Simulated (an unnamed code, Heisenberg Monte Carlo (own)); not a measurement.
# CoO: checking a spin model with pencil and paper

The couplings of CoO come from one DFT run. What ordering temperature do they give in mean field, and can the program's values be reproduced by hand?

Program: the unnamed code. Level of theory: PBEsol with U = 3.5 eV on Co d; plane-wave spin-polarised DFT, collinear, PAW, exchange couplings from one run's states; PAW set soft_1. Results are calculated unless marked as measured.

In doubt: couplings from runs with rigid moments are approximate, which bears on exchange couplings and what follows from them.

## (1) The starting structure

It takes space group R-3m (No. 166, trigonal). Conventional cell: a = 3.011 Å, b = 3.011 Å, c = 7.320 Å, α = 90.00°, β = 90.00°, γ = 120.00°. Co has 6 O at 2.12 Å nearest. Nearest to O lie 6 Co at 2.12 Å. Farther neighbours and most contacts between anions are not listed.

## (2) What the run gave

Input file input.yaml:

```yaml
crystal:
  lattice:
    - [3.010939089, 1.7383664936, 4.8798538124]
    - [0.0, 1.7383664936, 4.8798538124]
    - [1.5054695445, -0.8691832468, 4.8798538124]
  atoms:
    - { symbol: Co, position: [0.0, 0.0, 0.0], spin: 2.5 }
    - { symbol: Co, position: [0.5, 0.0, 0.0], spin: -2.5 }
    - { symbol: O, position: [0.75, 0.5, 0.5] }
    - { symbol: O, position: [0.25, 0.5, 0.5] }
magnetization:
  spin_polarized: true
kpoints:
  mp_grid: { grid: [6, 12, 12] }
  band_path:
    path:
      - [0.0, 0.0, 0.0]
      - [0.5, 0.5, 0.5]
      - [0.5, 0.187817029, 0.812182971]
      - [0.1243659421, -0.187817029, 0.5]
      - [0.5, 0.0, 0.5]
      - [0.0, 0.0, 0.0]
      - [0.0, -0.3439085145, 0.3439085145]
    npoints: 11
hamiltonian:
  xc: pbesol
  hubbard:
    sites: [{ species: Co, l: d, u_eff: 3.5, starting_ns: occupation_matrices }]
    projectors: ortho-atomic
  pseudopotentials: { kind: paw, paw: { folder: soft_1 }, xc_functional: pbe }
scf:
  occupations: { method: fermi_dirac, width: 0.05 }
  lower_state_search: "off"
output:
  write_bands: true
  eigenstates:
    nscf_kmesh: { grid: [6, 12, 12] }
    top_band: c46
    exchange_couplings: { magnetic: [{ species: Co }] }
checkpoint:
  read: ground.run
```

Launch:

```bash
$ dft run input.yaml --threads 4 --pin off --max-ram 8192MiB --backend cpu --events-out ev --progress --plain --runs-dir out
```

Numbers of over 12 decimals in the logs are rounded to 6 here.

The log of the run:

```text
[...]
k-point 1 ↑: bands = [... 19 lower, 11.3548, 11.4993, 11.9664, 12.0471, 15.3344, 15.6363, 16.5077, 16.5650, ... 4 higher]
  k-point 2 ↑: bands = [... 19 lower, 11.3968, 11.5127, 12.2187, 12.4646, 15.3604, 16.3628, 16.4184, 16.7366, ... 4 higher]
  k-point 241 ↓: bands = [... 19 lower, 11.4221, 11.4221, 12.6291, 12.6291, 15.0854, 16.3867, 16.3868, 17.7152, ... 4 higher]
Occupation matrices written to <dir>
[key lines of the parts left out:]
SCF converged after 15 iterations
Magnetization: 0.0000 μB (23.0000 up, 23.0000 down)
Free energy (F): -11302.984386 eV
Fermi energy:    14.006463 eV
```

It took 16 min on 4 threads of Arm Neoverse V1, shared host; peak memory 1.5 GiB; 66 min of CPU time.

This run about the antiferromagnetic state, at constrained moments, gave the couplings below. The convention is E = −Σ J_ij e_i·e_j over ordered pairs of unit vectors, so every pair counts twice and J > 0 favours parallel moments. The Co atoms that carry the moments see the same couplings, so one of them stands for all; s is +1 for neighbours whose moment is parallel in this state and −1 for opposed ones.

| distance (Å) | neighbours z | s | J (meV) |
| --- | --- | --- | --- |
| 3.00 | 6 | -1 | 0.428 |
| 3.01 | 6 | +1 | 1.96 |
| 4.25 | 6 | -1 | -7.66 |

Shells beyond 4.25 Å are left out: from this cut on the running sum stays, over the next shells, within 2.5 % of the sum out to 9.5 Å, so closeness to the program's value is partly built in; the exercise shows the formula.

## (3) Mean-field temperature

In mean field each spin sees h = 2 J₀ m along its own direction, with J₀ = Σ z s J (the 2 comes from counting each pair twice). For classical unit spins m = coth x − 1/x with x = h/k_BT, which is x/3 for small x, so order sets in at k_BT = 2 J₀/3.

| distance (Å) | z × s × J | term (meV) | running J₀ (meV) | 2 J₀/3k_B (K) |
| --- | --- | --- | --- | --- |
| 3.00 | 6 × (-1) × (0.428) | -2.57 | -2.57 | -19.9 |
| 3.01 | 6 × (+1) × (1.96) | 11.8 | 9.19 | 71.1 |
| 4.25 | 6 × (-1) × (-7.66) | 46.0 | 55.2 | 427 |

With k_B = 0.08617 meV/K: T = 2 × 55.15 / (3 × 0.08617) = 427 K. The program, summing all shells, gives 420 K.

## (4) A check against total energies

The energy of a collinear order is −Σ z s J a spin, with the signs s of that order. Summed by program over every pair out to 9.5 Å, against the free energies of self-consistent runs at a smearing of 0.05 eV (meV a magnetic atom, above «antiferro q=(1/2,1/2,1/2) +−»; q in fractions of the reciprocal vectors of the smallest cell):

| typed order | from the couplings | self-consistent | largest moment (μB) |
| --- | --- | --- | --- |
| antiferro q=(0,0,1/2) +− | 11.8 | 10.1 | 2.52 |
| ferro + | 87.3 | 103 | 2.59 |
| antiferro q=(0,1/2,1/2) +− | 105 | 123 | 2.58 |

## (5) What came out

- J₀ from the table: 55.2 meV
- mean-field temperature by hand: 427 K
- mean-field temperature of the program: 420 K

What this shows: The table gives J₀ = 55.2 meV and a mean-field temperature of 427 K, 1.6 % from the program's value. Summed by distance, the neighbours at 4.25 Å support the order most, with 46.0 meV. The couplings miss the energies of the other orders by up to 17 %; leaving out the last 1 Å of pairs moves the sums by up to 0.187 meV. Fluctuations lower the estimate: 335 K by Tyablikov, 318 K by Monte Carlo (own code), smoothed heat-capacity peak and 354 K by its susceptibility peak, against 420 K in mean field.

To bear in mind: In sibling runs with other settings (the kind of rotation, the Hubbard U and strain; 12 of 12 at rigid moments) the mean-field temperature, where this order stays the lowest by its couplings, runs from 316 to 610 K; it is not, or not firmly, in 1 (U = 0). This exercise is set only for crystals whose listed pairs give the program's mean-field value within 4 %, so that agreement is no test of the method. Temperatures are for classical spins of fixed length. The cell is a computed entry of a database, at its computed volume; whether it is the phase that this substance takes at low temperature was not checked, so the results belong to this structure alone. The program's own search for lower states was off in the run that this rests on.

[Logs and program files are shortened in this print: banners, set-up blocks, solver, clock and traceback lines can be left out without a mark of their own.]

[Logs are printed without paths, hosts, clocks, repeated set-up lines and the standing remarks that a program may print on its own settings, such as how far it seeks lower states.]

[Hosts, paths, dates, database ids (printed as entryN), source tags and the programs' standing remarks are cut or masked in the printed files.]

[Where a cell is said to come from a database of computed structures, the database is the Materials Project.]
